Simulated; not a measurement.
## Li3BrO (Pm-3m): the cell at rest

Wanted: the relaxed cell of Li3BrO (Pm-3m).

Program: an electronic-structure code. Level of theory: DFT PBEsol, scalar-relativistic, plane waves, PAW; PAW set soft_1. Results are calculated unless marked as measured.

## Step 1: Starting point

The structure is cubic, space group Pm-3m (No. 221). The conventional cell has a = 4.056 Å, b = 4.056 Å, c = 4.056 Å, α = 90.00°, β = 90.00°, γ = 90.00°. Nearest to Li lie 2 O at 2.03 Å and 4 Br at 2.87 Å and 8 Li at 2.87 Å. Nearest to Br lie 12 Li at 2.87 Å. Nearest to O lie 6 Li at 2.03 Å. Farther neighbours and most contacts between anions are not listed.

## Step 2: Probe on a coarse mesh

A quick single point on a coarse mesh tells whether the cell has a gap and how far it is from rest, which sets the k mesh and smearing that follow.

File input.yaml:

```yaml
crystal:
  lattice:
    - [4.056, 0.0, 0.0]
    - [0.0, 4.056, 0.0]
    - [0.0, 0.0, 4.056]
  atoms:
    - { symbol: Li, position: [0.5, 0.0, 0.0] }
    - { symbol: Li, position: [0.0, 0.5, 0.0] }
    - { symbol: Li, position: [0.0, 0.0, 0.5] }
    - { symbol: Br, position: [0.5, 0.5, 0.5] }
    - { symbol: O, position: [0.0, 0.0, 0.0] }
kpoints:
  mp_grid: { grid: [4, 4, 4] }
hamiltonian:
  xc: pbesol
  pseudopotentials: { kind: paw, paw: { folder: soft_1 }, xc_functional: pbe }
scf:
  occupations: { method: gaussian, width: 0.1 }
output:
  forces: true
  stress: true
  eigenvalues: true
```

Launch:

```bash
dft run input.yaml --threads 4 --pin off --max-ram 10240MiB --backend cpu --events-out ev --progress --plain --runs-dir out
```

Numbers of over 12 decimals in the logs are rounded to 6 here.

Log:

```text
Engine: dft, aarch64-unknown-linux-gnu
Pseudopotentials: kind: paw
Pseudopotential: Li, paw, valence charge 3, recommended cutoff 420 eV (normal), soft_1/Li.paw
Pseudopotential: Br, paw, valence charge 7, recommended cutoff 420 eV (normal), soft_1/Br.paw
Pseudopotential: O, paw, valence charge 6, recommended cutoff 420 eV (normal), soft_1/O.paw
Functional definition: PBEsol
  exchange = pbesol_x
[...]
P = ⅓ Tr σ = -3.9155 GPa (-39.155 kbar)
--- Band table (eV; the first three rows and the last of 10) ---
  k-point 0: bands = [... 7 lower, 0.3100, 2.7140, 2.7140, 2.7140, 7.0719, 9.1400, 9.1400, 14.0299]
  k-point 1: bands = [... 7 lower, 0.5836, 2.2928, 2.4557, 2.4557, 7.9813, 8.9328, 10.6383, 11.9175]
  k-point 2: bands = [... 7 lower, 1.0023, 2.0421, 2.0421, 2.0756, 8.7465, 8.8130, 11.1147, 11.1147]
  k-point 9: bands = [... 7 lower, -0.3879, 2.2936, 2.2936, 2.2936, 10.8293, 10.8293, 10.8293, 11.8760]
[key lines of the parts left out:]
SCF converged after 8 iterations
Free energy (F): -3912.311541 eV
Fermi energy:    5.088000 eV
```

The job ended after 1 s (4 threads of Arm Neoverse V1, shared host; peak memory 0.3 GiB; 1.9 s of CPU time).

A gap read on the k-mesh alone can miss the band edges.

This step gave:

```
pressure           : -3.915 GPa
gap on the k-mesh  : 3.972 eV
volume per atom    : 13.35 Å³
direct gap on mesh : 4.231 eV
```

The coarse mesh shows a gap of 3.97 eV and a pressure of -3.9 GPa.

## Step 3: Bringing the structure to rest

The cell and atoms are relaxed, since residual forces and stress would shift the frequencies.

input.yaml, the sections that differ from step 2:

```yaml
kpoints:
  mp_grid: { grid: [6, 6, 6] }
scf:
  occupations: { method: gaussian, width: 0.02 }
relax:
  adjacent_minimum: "off"
  f_tol: 0.005
  max_steps: 80
  cell: { stress_tol: 0.05 }
# crystal, hamiltonian, output: as in step 2
```

Log:

```text
[...]
Crystal: 5 atoms, lattice volume = 66.726 Å³
Basis set: ecut = 420 eV, 1309 PW (Γ), exchange–correlation on 60×60×60 points (8 copies of the dense FFT grid, shifted against one another)
Bands: 16, of which v1, the nominal top of the filled ones, is band 11 counted from 1 (10 counted from 0)
Symmetry: 48 space group operations
[...]
k-points: 20 of 216
[...]
SCF iter   1: F=—  HF=-3913.308708 eV  |F-HF|=—  |Δ(HF+E_count)|=         —  Δρ=4.89e-2  dr2=3.33e0  ethr=3.10e-3  ⟨swp⟩=6.2  Hψ=1508  notcnv=0
[...]
SCF iter   8: F=-3912.313438 eV  HF=-3912.313438 eV  |F-HF|=9.50e-10  |Δ(HF+E_count)|=   1.28e-7  Δρ=1.89e-6  dr2=1.99e-9  ethr=4.55e-10  ⟨swp⟩=9.9  Hψ=1545  notcnv=0
SCF 1 converged in 8 iterations: F = -3912.313438 eV  dr2 = 1.99e-9
[...]
relax step   1: F+E_penalty+E_count = -3912.31343803 eV  Δ(F+E_penalty+E_count) = +0.000e0 eV  max|allowed force component| = 6.143e-29 eV/Å  Δτ_max = 0.0000 Å  P = -3.934 GPa  Ω = 66.726 Å³  (8 SCF iters, dr2 threshold 1.00e-7 eV, accepted)
Crystal: 5 atoms, lattice volume = 63.092 Å³
Basis set: ecut = 420 eV, 1237 PW (Γ), exchange–correlation on 60×60×60 points (8 copies of the dense FFT grid, shifted against one another)
[...]
iter 1 solved again at ethr=1.27e-4 eV; its pass at ethr=3.10e-3 eV (dr2=2.80e-2 eV) is discarded
[...]
SCF iter   6: F=-3912.380311 eV  HF=-3912.380311 eV  |F-HF|=3.93e-9  |Δ(HF+E_count)|=   6.49e-7  Δρ=4.81e-6  dr2=1.71e-8  ethr=2.27e-9  ⟨swp⟩=5.8  Hψ=1460  notcnv=0
SCF 2 converged in 6 iterations: F = -3912.380311 eV  dr2 = 1.71e-8
relax step   2: F+E_penalty+E_count = -3912.38031054 eV  Δ(F+E_penalty+E_count) = -6.687e-2 eV  max|allowed force component| = 8.428e-30 eV/Å  Δτ_max = 0.0000 Å  P = -1.606 GPa  Ω = 63.092 Å³  energy of the carried Pulay correction = +2.795e-3 eV  (6 SCF iters, dr2 threshold 5.00e-7 eV, accepted)
Crystal: 5 atoms, lattice volume = 60.807 Å³
Basis set: ecut = 420 eV, 1213 PW (Γ), exchange–correlation on 60×60×60 points (8 copies of the dense FFT grid, shifted against one another)
[...]
SCF iter   6: F=-3912.392311 eV  HF=-3912.392311 eV  |F-HF|=3.09e-9  |Δ(HF+E_count)|=   2.63e-7  Δρ=2.74e-6  dr2=4.38e-9  ethr=2.27e-9  ⟨swp⟩=5.0  Hψ=1414  notcnv=0
SCF 3 converged in 6 iterations: F = -3912.392311 eV  dr2 = 4.38e-9
relax step   3: F+E_penalty+E_count = -3912.39231054 eV  Δ(F+E_penalty+E_count) = -1.200e-2 eV  max|allowed force component| = 1.024e-30 eV/Å  Δτ_max = 0.0000 Å  P = +0.238 GPa  Ω = 60.807 Å³  energy of the carried Pulay correction = +4.635e-3 eV  (6 SCF iters, dr2 threshold 5.00e-7 eV, accepted)
[...]
relax step   4: F+E_penalty+E_count = -3912.39227794 eV  Δ(F+E_penalty+E_count) = +3.261e-5 eV  max|allowed force component| = 1.499e-30 eV/Å  Δτ_max = 0.0000 Å  P = -0.011 GPa  Ω = 61.092 Å³  energy of the carried Pulay correction = +4.402e-3 eV  (5 SCF iters, dr2 threshold 1.41e-7 eV, accepted)
[...]
relax step   5: F+E_penalty+E_count = -3912.38947505 eV  Δ(F+E_penalty+E_count) = +2.803e-3 eV  max|allowed force component| = 2.330e-30 eV/Å  Δτ_max = 0.0000 Å  P = -0.095 GPa  Ω = 61.092 Å³  stress off target by 9.54e-2 GPa  SCF on the basis re-selected at this cell (its energy is not comparable with the rows above)  (7 SCF iters)
[...]
relax step   6: F+E_penalty+E_count = -3912.38959813 eV  Δ(F+E_penalty+E_count) = -1.231e-4 eV  max|allowed force component| = 1.394e-29 eV/Å  Δτ_max = 0.0000 Å  P = +0.000 GPa  Ω = 60.982 Å³  energy of the carried Pulay correction = +9.045e-5 eV  (5 SCF iters, dr2 threshold 2.27e-8 eV, accepted)
[...]
SCF iter   5: F=-3912.389571 eV  HF=-3912.389571 eV  |F-HF|=6.37e-12  |Δ(HF+E_count)|=  7.37e-11  Δρ=1.71e-7  dr2=1.15e-11  ethr=1.00e-12  ⟨swp⟩=3.0  Hψ=1162  notcnv=0
SCF 7 converged in 5 iterations: F = -3912.389571 eV  dr2 = 1.15e-11
relax step   7: F+E_penalty+E_count = -3912.38957059 eV  Δ(F+E_penalty+E_count) = +2.754e-5 eV  max|allowed force component| = 6.074e-30 eV/Å  Δτ_max = 0.0000 Å  P = -0.001 GPa  Ω = 60.982 Å³  stress off target by 1.34e-3 GPa  SCF on the basis re-selected at this cell (its energy is not comparable with the rows above)  (5 SCF iters)
[...]
SCF converged after 5 iterations
Free energy (F): -3912.389571 eV
[...]
Internal energy: -3912.389571 eV  (E = F + TS)
E sigma→0 (E₀):  -3912.389571 eV
Fermi energy:    6.001700 eV
[...]
--- Stress (GPa, compression-positive) ---
       -0.001336       0.000000      -0.000000
        0.000000      -0.001336      -0.000000
       -0.000000      -0.000000      -0.001336
  P = ⅓ Tr σ = -0.0013 GPa (-0.013 kbar)
--- Band table (eV; the first three rows and the last of 20) ---
  k-point 0: bands = [... 7 lower, 0.8213, 3.4262, 3.4262, 3.4262, 8.3767, 9.9303, 9.9303, 15.4563, ... 1 higher]
  k-point 1: bands = [... 7 lower, 0.9682, 3.1468, 3.2851, 3.2851, 8.8481, 9.7981, 10.7478, 13.5959, ... 1 higher]
  k-point 2: bands = [... 7 lower, 1.3553, 2.8192, 2.8993, 2.8993, 9.5586, 9.5816, 12.4443, 12.4443, ... 1 higher]
  k-point 19: bands = [... 7 lower, 0.0652, 2.9080, 2.9080, 2.9080, 11.8942, 11.8942, 11.8942, 13.2374, ... 1 higher]
--- Relaxed structure (5 steps of the walk, 5 accepted, 2 SCFs on fresh bases) ---
  F+E_penalty+E_count = -3912.38957059 eV   max|allowed force component| = 6.074e-30 eV/Å   (the final SCF, on the basis selected at the relaxed cell)
  cell:  # Å, volume = 60.9819 Å³
    - [3.936108, 0, 0]
    - [0, 3.936108, 0.0]
    - [0, 0.0, 3.936108]
  atoms:
    - { symbol: Li, position: [0.500000, 0, 0] }
    - { symbol: Li, position: [0, 0.500000, 0] }
    - { symbol: Li, position: [0, 0, 0.500000] }
    - { symbol: Br, position: [0.500000, 0.500000, 0.500000] }
    - { symbol: O, position: [0, 0, 0] }
```

Run time: 3.7 s. Hardware: 4 threads; peak memory 0.34 GiB.

The steps of the relaxation:

| step | energy less that of the first step (eV) | largest force component (eV/Å) | pressure (GPa) | volume (Å³) |
| --- | --- | --- | --- | --- |
| 1 | 0.0000 | 0.0000 | -3.93 | 66.73 |
| 2 | -0.0669 | 0.0000 | -1.61 | 63.09 |
| 3 | -0.0789 | 0.0000 | 0.24 | 60.81 |
| 4 | -0.0788 | 0.0000 | -0.01 | 61.09 |
| 5* | -0.0760 | 0.0000 | -0.10 | 61.09 |
| 6 | -0.0762 | 0.0000 | 0.00 | 60.98 |
| 7* | -0.0761 | 0.0000 | 0.00 | 60.98 |

Relaxation steps marked * repeat the geometry before them on a plane-wave basis chosen anew for their cell, so energy and pressure can jump there.

The run keeps the 48 symmetry operations that it works with, so distortions that break them were not tested.

| conventional cell, symmetrised | before | after | change |
| --- | --- | --- | --- |
| a (Å) | 4.056 | 3.936 | -3.0 % |
| b (Å) | 4.056 | 3.936 | -3.0 % |
| c (Å) | 4.056 | 3.936 | -3.0 % |
| volume (Å³/atom) | 13.35 | 12.20 | -8.6 % |

Final coordinates:

```xyz
5
Lattice="3.9361 0.0000 0.0000 0.0000 3.9361 0.0000 0.0000 0.0000 3.9361" Properties=species:S:1:pos:R:3 pbc="T T T"
Li    1.9681    0.0000    0.0000
Li    0.0000    1.9681    0.0000
Li    0.0000    0.0000    1.9681
Br    1.9681    1.9681    1.9681
O     0.0000    0.0000    0.0000
```

Numbers from this step:

* pressure: -0.001336 GPa
* gap on the k-mesh: 4.317 eV
* volume per atom: 12.20 Å³
* direct gap on mesh: 4.317 eV

In this step the volume went from 13.35 to 12.20 Å³/atom.

## Step 4: Bringing the structure to rest

The relaxation is repeated from its end on the same settings, as a check that it has come to rest.

input.yaml, as its differences from that of step 3:

```diff
@@ -2,5 +2,5 @@
   lattice:
-    - [4.056, 0.0, 0.0]
-    - [0.0, 4.056, 0.0]
-    - [0.0, 0.0, 4.056]
+    - [3.9361081291, 0.0, 0.0]
+    - [0.0, 3.9361081291, 0.0]
+    - [0.0, 0.0, 3.9361081291]
   atoms:
@@ -22,2 +22,6 @@
   eigenvalues: true
+  write_density: true
+  write_potential: true
+  elf: true
+  volumetric_format: npy
 relax:
```

Log:

```text
[...]
Crystal: 5 atoms, lattice volume = 60.982 Å³
Basis set: ecut = 420 eV, 1213 PW (Γ), exchange–correlation on 54×54×54 points (8 copies of the dense FFT grid, shifted against one another)
Bands: 16, of which v1, the nominal top of the filled ones, is band 11 counted from 1 (10 counted from 0)
[... 1 set-up line as in the run before ...]
[...]
k-points: 20 of 216
[...]
--- Relaxed structure (1 steps of the walk, 1 accepted, 1 SCFs on fresh bases) ---
[...]
cell:  # Å, volume = 60.9819 Å³
    - [3.9361081291, 0.0, 0.0]
    - [0.0, 3.9361081291, 0.0]
    - [0.0, 0.0, 3.9361081291]
  atoms:
    - { symbol: Li, position: [0.500000, 0.0, 0.0] }
    - { symbol: Li, position: [0.0, 0.500000, 0.0] }
    - { symbol: Li, position: [0.0, 0.0, 0.500000] }
    - { symbol: Br, position: [0.500000, 0.500000, 0.500000] }
    - { symbol: O, position: [0.0, 0.0, 0.0] }
[key lines of the parts left out:]
SCF converged after 5 iterations
Free energy (F): -3912.389571 eV
Fermi energy:    6.001700 eV
P = ⅓ Tr σ = -0.0013 GPa (-0.013 kbar)
```

Run time: 1.3 s. Hardware: 4 threads; peak memory 0.33 GiB.

Little changed from the start: no atom moved by 0.005 Å and no cell edge by 0.1 %.

Numbers from this step:

| Property | Result |
| --- | --- |
| pressure | -0.001333 GPa |

ELF in the ac plane at fractional y = 0.000, with atoms of Li and O within 0.2 Å of it. It is the smooth field of the valence electrons, not physical close to the nuclei.

Ten even steps from '_' (0.01) to '@' (0.96), each cell a mean:
```
++##%%##::..##@@++__--##%%**
%%%%%%**::__::--..__--##%%%%
####**==..__________::++####
------::____________..::----
____________________________
##==____________________..++
@@%%..__________________--@@
%%**____________________::##
::..______________________..
::::::..______________..::::
####**==..__________::==**##
%%%%##**::____..____--**%%%%
**##%%##::..**%%==__--##%%##
--**%%##::::%%@@##__--##%%++
```
Columns run along a (3.9 Å), rows up along c (3.9 Å). Atoms in or near the plane, at fractional coordinates: Li at (0.50, 0.00), Li at (0.00, 0.50), O at (0.00, 0.00).

Valence density in the ac plane at fractional y = 0.000, with atoms of Li and O within 0.2 Å of it. It is the smooth field of the valence electrons, not physical close to the nuclei.

Ten even steps from '_' (0.0 e/Å³) to '@' (8.3 e/Å³), each cell a mean:
```
##++..______--**::______::++
--::__________..________..::
____________________________
____________________________
____________________________
==::______________________::
@@==____________________..**
**::______________________--
..__________________________
____________________________
____________________________
::..______________________..
**==..______::==::______::++
@@**::____..**@@==______--##
```
Columns run along a (3.9 Å), rows up along c (3.9 Å). Atoms in or near the plane, at fractional coordinates: Li at (0.50, 0.00), Li at (0.00, 0.50), O at (0.00, 0.00).

Electrostatic potential energy in the ac plane at fractional y = 0.000, with atoms of Li and O within 0.2 Å of it. With pseudopotentials it is smooth inside the atoms' cores, unlike the true potential.

Ten even steps from '0' (-34 eV) to '9' (8 eV), each cell a mean:
```
01698521379940
24899754689974
89999988899999
99999999999999
67899999999987
13799999999863
01689999999841
13689999999852
46899999999975
89999999999998
99999988999999
46999866789986
01699631379941
00498410169820
```
Columns run along a (3.9 Å; values clipped at the 3rd and 97th percentile), rows up along c (3.9 Å). Atoms in or near the plane, at fractional coordinates: Li at (0.50, 0.00), Li at (0.00, 0.50), O at (0.00, 0.00).

In this step the volume went from 12.20 to 12.20 Å³/atom.

## Step 5: Relaxing to small forces for the phonons

Phonons need a cell at rest on their own settings, so the relaxation is repeated with tight tolerances on forces and stress, using the mesh and the filling of the phonon run that follows.

input.yaml, the sections that differ from step 4:

```yaml
kpoints:
  mp_grid: { grid: [8, 8, 8] }
scf:
  occupations: { method: fixed }
output:
  forces: true
  stress: true
  eigenvalues: true
relax:
  adjacent_minimum: "off"
  f_tol: 0.001
  max_steps: 60
  cell: { stress_tol: 0.01 }
# crystal, hamiltonian: as in step 4
```

Log:

```text
[...]
Crystal: 5 atoms, lattice volume = 60.982 Å³
Basis set: ecut = 420 eV, 1213 PW (Γ), exchange–correlation on 54×54×54 points (8 copies of the dense FFT grid, shifted against one another)
Bands: 16, of which v1, the nominal top of the filled ones, is band 11 counted from 1 (10 counted from 0)
[... 1 set-up line as in the run before ...]
[...]
k-points: 35 of 512
[...]
--- Relaxed structure (1 steps of the walk, 1 accepted, 1 SCFs on fresh bases) ---
[...]
cell:  # Å, volume = 60.9819 Å³
    - [3.9361081291, 0.0, 0.0]
    - [0.0, 3.9361081291, 0.0]
    - [0.0, 0.0, 3.9361081291]
  atoms:
    - { symbol: Li, position: [0.500000, 0.0, 0.0] }
    - { symbol: Li, position: [0.0, 0.500000, 0.0] }
    - { symbol: Li, position: [0.0, 0.0, 0.500000] }
    - { symbol: Br, position: [0.500000, 0.500000, 0.500000] }
    - { symbol: O, position: [0.0, 0.0, 0.0] }
[key lines of the parts left out:]
SCF converged after 7 iterations
Free energy (F): -3912.389531 eV
Fermi energy:    3.843385 eV
P = ⅓ Tr σ = -0.0023 GPa (-0.023 kbar)
```

Run time: 1.9 s. Hardware: 4 threads; peak memory 0.35 GiB; 6.5 s of CPU time.

Little changed from the start: no atom moved by 0.005 Å and no cell edge by 0.1 %.

Numbers from this step:

```
pressure : -0.002279 GPa
```

The forces vanish by symmetry and the pressure is -0.002 GPa, within the tolerances set. The cell now holds 12.20 Å³/atom.

## Step 6: What came out

* space group after relaxation (within 0.01 Å): Pm-3m
* lattice constant a: 3.936 Å
* lattice constant b: 3.936 Å
* lattice constant c: 3.936 Å
* volume per atom: 12.2 Å³
* gap on the k-mesh: 4.32 eV

The forces vanish by symmetry and the pressure is -0.002 GPa, within the tolerances set. The cell now holds 12.20 Å³/atom. The relaxation keeps the symmetry of its start, so it says nothing on stability against lower symmetry. The PAW files were made for PBE and serve the other functionals too.

[Logs are printed without paths, hosts, clocks, repeated set-up lines and the standing remarks that a program may print on its own settings, such as how far it seeks lower states.]

[Hosts, paths, dates, database ids (printed as entryN), source tags and the programs' standing remarks are cut or masked in the printed files.]
